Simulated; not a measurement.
# CeSi2Rh2: parallel and opposed starts

A self-consistent run ends on one state, which hangs on the start. Several orders of CeSi2Rh2 are therefore started and their energies compared.

Calculated with an electronic-structure code; PBE with U = 6 eV on Ce f; plane-wave spin-polarised DFT, collinear, default PAW files, self-consistent single point.

Most raw output is cut from this account.

In doubt: a part-filled 4f shell, where there is one, can sit in one of many states (steps 2, 3, 4, 5, 6), so energies may not be the lowest and differences between runs may mislead; couplings from runs with rigid moments are approximate, which bears on exchange couplings and what follows from them; derivatives with an open 4f shell can jump between states (in some of the runs), which bears on exchange couplings and what follows from them.

### 1. Starting point

The structure is tetragonal, space group I4/mmm (No. 139). Conventional cell: a = 4.098 Å, b = 4.098 Å, c = 10.083 Å, α = 90.00°, β = 90.00°, γ = 90.00°. Ce has 10 Si at 3.16 to 3.79 Å and 8 Rh at 3.25 Å nearest. Si has 4 Rh at 2.41 Å and 1 Si at 2.51 Å and 5 Ce at 3.16 to 3.79 Å nearest. Nearest to Rh lie 4 Si at 2.41 Å and 4 Rh at 2.90 Å and 4 Ce at 3.25 Å. Farther neighbours are not listed.

### 2. Order 1, typed as ferro +

The density is converged from the given moments; the state reached depends on that start.

All moments start parallel, the simplest order.

input.yaml

```yaml
crystal:
  lattice:
    - [-2.0490912874, 2.0490912874, 5.0413544481]
    - [2.0490912874, -2.0490912874, 5.0413544481]
    - [2.0490912874, 2.0490912874, -5.0413544481]
  atoms:
    - { symbol: Ce, position: [0.0, 0.0, 0.0], spin: 1.0 }
    - { symbol: Si, position: [0.62437742, 0.62437742, 0.0] }
    - { symbol: Si, position: [0.37562258, 0.37562258, 0.0] }
    - { symbol: Rh, position: [0.75, 0.25, 0.5] }
    - { symbol: Rh, position: [0.25, 0.75, 0.5] }
magnetization:
  spin_polarized: true
kpoints:
  mp_grid: { grid: [14, 14, 14] }
hamiltonian:
  xc: pbe
  hubbard: { sites: [{ species: Ce, l: f, u_eff: 6.0 }] }
scf:
  occupations: { method: fermi_dirac, width: 0.1 }
checkpoint:
  write: ground.run
  compress: false
  write_wavefunctions: false
  write_every: 100000
```

Run with:

```sh
> dft run input.yaml --threads 4 --pin off --max-ram 8192MiB --backend cpu --events-out ev --progress --plain --runs-dir out
```

It took 2.2 min on 4 threads of Arm Neoverse V2, shared host; peak memory 2.4 GiB.

Site moment by atom:

| atom | site moment (μB) |
| --- | --- |
| Ce1 | 0.991 |
| Si2 | 0.001 |
| Si3 | 0.001 |
| Rh4 | 0.004 |
| Rh5 | 0.004 |

The run ends ferromagnetic, with moments up to 0.991 μB.

### 3. Order 2, typed as antiferro q=(1/2,1/2,1/2) +−

Wavevectors q are in fractions of the reciprocal vectors of the first cell as typed.

Now an order with opposed moments, at the same cutoff and smearing.

To compare like with like, the orbital state of the lowest run so far is carried over.

The cell is doubled to 10 atoms to hold this order.

input.yaml

```yaml
crystal:
  lattice:
    - [-4.0981825748, 4.0981825748, 10.0827088962]
    - [0.0, 0.0, 10.0827088962]
    - [0.0, 4.0981825748, 0.0]
  atoms:
    - { symbol: Ce, position: [0.0, 0.0, 0.0], spin: 1.0 }
    - { symbol: Ce, position: [0.5, 0.0, 0.0], spin: -1.0 }
    - { symbol: Si, position: [0.0, 0.62437742, 0.0] }
    - { symbol: Si, position: [0.5, 0.62437742, 0.0] }
    - { symbol: Si, position: [0.0, 0.37562258, 0.0] }
    - { symbol: Si, position: [0.5, 0.37562258, 0.0] }
    - { symbol: Rh, position: [0.0, 0.25, 0.5] }
    - { symbol: Rh, position: [0.5, 0.25, 0.5] }
    - { symbol: Rh, position: [0.5, 0.75, 0.5] }
    - { symbol: Rh, position: [0.0, 0.75, 0.5] }
magnetization:
  spin_polarized: true
kpoints:
  mp_grid: { grid: [7, 14, 14] }
hamiltonian:
  xc: pbe
  hubbard:
    occupation_matrices:
      a0_more:
        matrix:
          - [0.0059, 0.0, 0.0, 0.0002, 0.0, 0.0, 0.0]
          - [0.0, 0.6015, 0.0, 0.0, 0.0, 0.4793, 0.0]
          - [0.0, 0.0, 0.0072, 0.0, 0.0, 0.0, -0.0011]
          - [0.0002, 0.0, 0.0, 0.0086, 0.0, 0.0, 0.0]
          - [0.0, 0.0, 0.0, 0.0, 0.0056, 0.0, 0.0]
          - [0.0, 0.4793, 0.0, 0.0, 0.0, 0.39, 0.0]
          - [0.0, 0.0, -0.0011, 0.0, 0.0, 0.0, 0.0048]
      a0_less:
        matrix:
          - [0.0055, 0.0, 0.0, -0.0001, 0.0, 0.0, 0.0]
          - [0.0, 0.0057, 0.0, 0.0, 0.0, 0.0003, 0.0]
          - [0.0, 0.0, 0.0063, 0.0, 0.0, 0.0, -0.0008]
          - [-0.0001, 0.0, 0.0, 0.0072, 0.0, 0.0, 0.0]
          - [0.0, 0.0, 0.0, 0.0, 0.0054, 0.0, 0.0]
          - [0.0, 0.0003, 0.0, 0.0, 0.0, 0.0042, 0.0]
          - [0.0, 0.0, -0.0008, 0.0, 0.0, 0.0, 0.0044]
    sites:
      - { site: 0, l: f, u_eff: 6.0, starting_ns: [{ spin: up, occupation_matrix: a0_more }, { spin: down, occupation_matrix: a0_less }] }
      - { site: 1, l: f, u_eff: 6.0, starting_ns: [{ spin: up, occupation_matrix: a0_less }, { spin: down, occupation_matrix: a0_more }] }
scf:
  occupations: { method: fermi_dirac, width: 0.1 }
  lower_state_search: "off"
checkpoint:
  write: ground.run
  compress: false
  write_wavefunctions: false
  write_every: 100000
```

Elapsed: 2.4 min, on 4 threads; peak memory 4.4 GiB.

Site moment by atom:

```csv
atom,site moment (μB)
Ce1,0.996
Ce2,-0.996
Si3,-0.001
Si4,0.001
Si5,-0.001
Si6,0.001
Rh7,0.011
Rh8,-0.011
Rh9,-0.011
Rh10,0.011
```

The run ends antiferromagnetic, with moments up to 0.996 μB, 0.244 meV an atom below the first run in free energy.

### 4. Run 3 (antiferro q=(0,1/2,0) +−)

To compare like with like, the orbital state of the lowest run so far is carried over.

The cell is doubled to 10 atoms to hold this order.

This run holds the same structure in another cell (a 11.630 → 5.815 Å, b 10.083 → 11.630 Å, c 4.098 → 5.815 Å, α 90.0 → 138.7°, β 69.4 → 138.7°, γ 29.9 → 59.8°).

input.yaml

```yaml
crystal:
  lattice:
    - [-2.0490912874, 2.0490912874, 5.0413544481]
    - [4.0981825748, -4.0981825748, 10.0827088962]
    - [2.0490912874, 2.0490912874, -5.0413544481]
  atoms:
    - { symbol: Ce, position: [0.0, 0.0, 0.0], spin: 1.0 }
    - { symbol: Ce, position: [0.0, 0.5, 0.0], spin: -1.0 }
    - { symbol: Si, position: [0.62437742, 0.31218871, 0.0] }
    - { symbol: Si, position: [0.62437742, 0.81218871, 0.0] }
    - { symbol: Si, position: [0.37562258, 0.18781129, 0.0] }
    - { symbol: Si, position: [0.37562258, 0.68781129, 0.0] }
    - { symbol: Rh, position: [0.75, 0.125, 0.5] }
    - { symbol: Rh, position: [0.75, 0.625, 0.5] }
    - { symbol: Rh, position: [0.25, 0.375, 0.5] }
    - { symbol: Rh, position: [0.25, 0.875, 0.5] }
magnetization:
  spin_polarized: true
kpoints:
  mp_grid: { grid: [14, 7, 14] }
hamiltonian:
  xc: pbe
  hubbard:
    occupation_matrices:
      a0_more:
        matrix:
          - [0.0058, 0.0, 0.0, 0.0001, 0.0, 0.0, 0.0]
          - [0.0, 0.6009, 0.0, 0.0, 0.0, 0.4793, 0.0]
          - [0.0, 0.0, 0.0072, 0.0, 0.0, 0.0, -0.0011]
          - [0.0001, 0.0, 0.0, 0.0082, 0.0, 0.0, 0.0]
          - [0.0, 0.0, 0.0, 0.0, 0.0056, 0.0, 0.0]
          - [0.0, 0.4793, 0.0, 0.0, 0.0, 0.3903, 0.0]
          - [0.0, 0.0, -0.0011, 0.0, 0.0, 0.0, 0.0048]
      a0_less:
        matrix:
          - [0.0055, 0.0, 0.0, 0.0, 0.0, 0.0, 0.0]
          - [0.0, 0.0058, 0.0, 0.0, 0.0, 0.0003, 0.0]
          - [0.0, 0.0, 0.0063, 0.0, 0.0, 0.0, -0.0009]
          - [0.0, 0.0, 0.0, 0.0076, 0.0, 0.0, 0.0]
          - [0.0, 0.0, 0.0, 0.0, 0.0054, 0.0, 0.0]
          - [0.0, 0.0003, 0.0, 0.0, 0.0, 0.0041, 0.0]
          - [0.0, 0.0, -0.0009, 0.0, 0.0, 0.0, 0.0044]
    sites:
      - { site: 0, l: f, u_eff: 6.0, starting_ns: [{ spin: up, occupation_matrix: a0_more }, { spin: down, occupation_matrix: a0_less }] }
      - { site: 1, l: f, u_eff: 6.0, starting_ns: [{ spin: up, occupation_matrix: a0_less }, { spin: down, occupation_matrix: a0_more }] }
scf:
  occupations: { method: fermi_dirac, width: 0.1 }
  lower_state_search: "off"
checkpoint:
  write: ground.run
  compress: false
  write_wavefunctions: false
  write_every: 100000
```

The job ended after 3.3 min (4 threads; peak memory 6.2 GiB; 13 min of CPU time).

Site moment by atom:

```csv
atom,site moment (μB)
Ce1,0.984
Ce2,-0.984
Si3,0.001
Si4,-0.001
Si5,-0.001
Si6,0.001
Rh7,-0.002
Rh8,0.002
Rh9,0.002
Rh10,-0.002
```

The run ends antiferromagnetic, with moments up to 0.984 μB, 0.143 meV an atom above the first run in free energy.

### 5. Start 4: antiferro q=(0,0,1/2) +−

The shells start from the occupation matrices of the lowest run so far, in the hope that the orders share one orbital state.

This order needs a doubled cell of 10 atoms.

This run holds the same structure in another cell (b 11.630 → 5.815 Å, c 5.815 → 11.630 Å).

input.yaml, the sections that differ from step 4:

```yaml
crystal:
  lattice:
    - [-2.0490912874, 2.0490912874, 5.0413544481]
    - [2.0490912874, -2.0490912874, 5.0413544481]
    - [4.0981825748, 4.0981825748, -10.0827088962]
  atoms:
    - { symbol: Ce, position: [0.0, 0.0, 0.0], spin: 1.0 }
    - { symbol: Ce, position: [0.0, 0.0, 0.5], spin: -1.0 }
    - { symbol: Si, position: [0.62437742, 0.62437742, 0.0] }
    - { symbol: Si, position: [0.62437742, 0.62437742, 0.5] }
    - { symbol: Si, position: [0.37562258, 0.37562258, 0.0] }
    - { symbol: Si, position: [0.37562258, 0.37562258, 0.5] }
    - { symbol: Rh, position: [0.75, 0.25, 0.25] }
    - { symbol: Rh, position: [0.75, 0.25, 0.75] }
    - { symbol: Rh, position: [0.25, 0.75, 0.25] }
    - { symbol: Rh, position: [0.25, 0.75, 0.75] }
kpoints:
  mp_grid: { grid: [14, 14, 7] }
# magnetization, hamiltonian, scf, checkpoint: as in step 4
```

Wall time 3.5 min (4 threads); peak memory 6.2 GiB.

The run ends antiferromagnetic, with moments up to 0.993 μB, 0.0692 meV an atom below the first run in free energy.

### 6. Run 5 (ferro +)

The same order again, its shells started from the orbital state of the lowest run.

Edit input.yaml of step 5 so:

```diff
@@ -4,14 +4,9 @@
     - [2.0490912874, -2.0490912874, 5.0413544481]
-    - [4.0981825748, 4.0981825748, -10.0827088962]
+    - [2.0490912874, 2.0490912874, -5.0413544481]
   atoms:
     - { symbol: Ce, position: [0.0, 0.0, 0.0], spin: 1.0 }
-    - { symbol: Ce, position: [0.0, 0.0, 0.5], spin: -1.0 }
     - { symbol: Si, position: [0.62437742, 0.62437742, 0.0] }
-    - { symbol: Si, position: [0.62437742, 0.62437742, 0.5] }
     - { symbol: Si, position: [0.37562258, 0.37562258, 0.0] }
-    - { symbol: Si, position: [0.37562258, 0.37562258, 0.5] }
-    - { symbol: Rh, position: [0.75, 0.25, 0.25] }
-    - { symbol: Rh, position: [0.75, 0.25, 0.75] }
-    - { symbol: Rh, position: [0.25, 0.75, 0.25] }
-    - { symbol: Rh, position: [0.25, 0.75, 0.75] }
+    - { symbol: Rh, position: [0.75, 0.25, 0.5] }
+    - { symbol: Rh, position: [0.25, 0.75, 0.5] }
 magnetization:
@@ -19,3 +14,3 @@
 kpoints:
-  mp_grid: { grid: [14, 14, 7] }
+  mp_grid: { grid: [14, 14, 14] }
 hamiltonian:
@@ -44,3 +39,2 @@
       - { site: 0, l: f, u_eff: 6.0, starting_ns: [{ spin: up, occupation_matrix: a0_more }, { spin: down, occupation_matrix: a0_less }] }
-      - { site: 1, l: f, u_eff: 6.0, starting_ns: [{ spin: up, occupation_matrix: a0_less }, { spin: down, occupation_matrix: a0_more }] }
 scf:
```

Wall time 88 s (4 threads); peak memory 2.3 GiB.

The run ends ferromagnetic, with moments up to 0.991 μB.

It ends on the same state as the earlier run of this order.

### 7. Ranking

Lowest of the starts tried; no proof of the ground state. Ranking, by row:

| typed order | final state | order kept | energy over the lowest (meV an atom) | energy (meV a magnetic atom) | largest moment (μB) | net moment (μB a cell) | atoms |
| --- | --- | --- | --- | --- | --- | --- | --- |
| antiferro q=(1/2,1/2,1/2) +- | antiferromagnetic | yes | 0 | 0 | 0.996 | 0 | 10 |
| antiferro q=(0,0,1/2) +- | antiferromagnetic | yes | 0.174 | 0.872 | 0.993 | 0 | 10 |
| ferro + | ferromagnetic | yes | 0.244 | 1.218 | 0.991 | 1.068 | 5 |
| antiferro q=(0,1/2,0) +- | antiferromagnetic | yes | 0.387 | 1.934 | 0.984 | 0 | 10 |

### 8. Check by the couplings

Couplings from a run on the lowest state (rigid moments), the nearest shells, then any above a tenth of the largest J:

```
 pair  distance (Å)  mean J (meV)  range within the shell (meV)
Ce–Ce          4.10        0.0138                         0.048
Ce–Ce          5.80        0.0981                             0
Ce–Ce          5.81       -0.0164                             0
Ce–Ce          8.20        0.0170                         0.018
Ce–Ce          8.21       -0.0118                         0.014
Ce–Ce          9.16       0.00606                             0
Ce–Ce         10.05      -0.00138                             0
Ce–Ce         10.08       -0.0137                             0
```

With E = −Σ J e·e over ordered pairs, summed pair by pair out to 11.60 Å, the orders cost (meV a magnetic atom):

| typed order | self-consistent | from the couplings |
| --- | --- | --- |
| antiferro q=(1/2,1/2,1/2) +- | 0.0 | 0.0 |
| antiferro q=(0,0,1/2) +- | 0.9 | 0.6 |
| ferro + | 1.2 | 0.7 |
| antiferro q=(0,1/2,0) +- | 1.9 | 1.0 |

### 9. What came out

```json
{
  "lowest state found": "antiferromagnetic (typed antiferro q=(1/2,1/2,1/2) +−)",
  "largest site moment in that state": "0.996 μB",
  "net moment a cell in that state": "0 μB",
  "next state": "antiferromagnetic, 0.872 meV a magnetic atom higher"
}
```

Of the runs that finished, the antiferromagnetic state from the start «antiferro q=(1/2,1/2,1/2) +−» lies lowest, with moments up to 0.996 μB, 0.87 meV a magnetic atom below the next, another antiferromagnetic state. The two lowest states lie so close that the mesh, the functional or spin–orbit coupling could swap them. The moments on Ce change by no more than 2 % between the orders, so they keep their size. The couplings rank the orders as the self-consistent runs do; the largest miss is 0.907 meV, on an order at 1.93 meV.

Caveats: Only free energies at a smearing of 0.1 eV are compared; with states at the Fermi level the differences shift at zero width. Only 4 distinct end states were reached, which is no proof of the ground state: further patterns and wavevectors are not in the ranking. The cell is a computed entry of a database, at its computed volume; whether it is the phase that this substance takes at low temperature was not checked, so the results belong to this structure alone. The program's own search for lower states was off in the run that this rests on. Compounds of Ce, Sm and Yb can be of mixed valence; a U then imposes a local moment that the real crystal need not have. Open f shells have many stationary orbital fillings and no spin–orbit coupling acts here, so the state need not be the lowest and spin-only moments miss the orbital part.

[Logs and program files are shortened in this print: banners, set-up blocks, solver, clock and traceback lines can be left out without a mark of their own.]

[Logs are printed without paths, hosts, clocks, repeated set-up lines and the standing remarks that a program may print on its own settings, such as how far it seeks lower states.]

[Hosts, paths, dates, database ids (printed as entryN), source tags and the programs' standing remarks are cut or masked in the printed files.]

[Where a cell is said to come from a database of computed structures, the database is the Materials Project.]
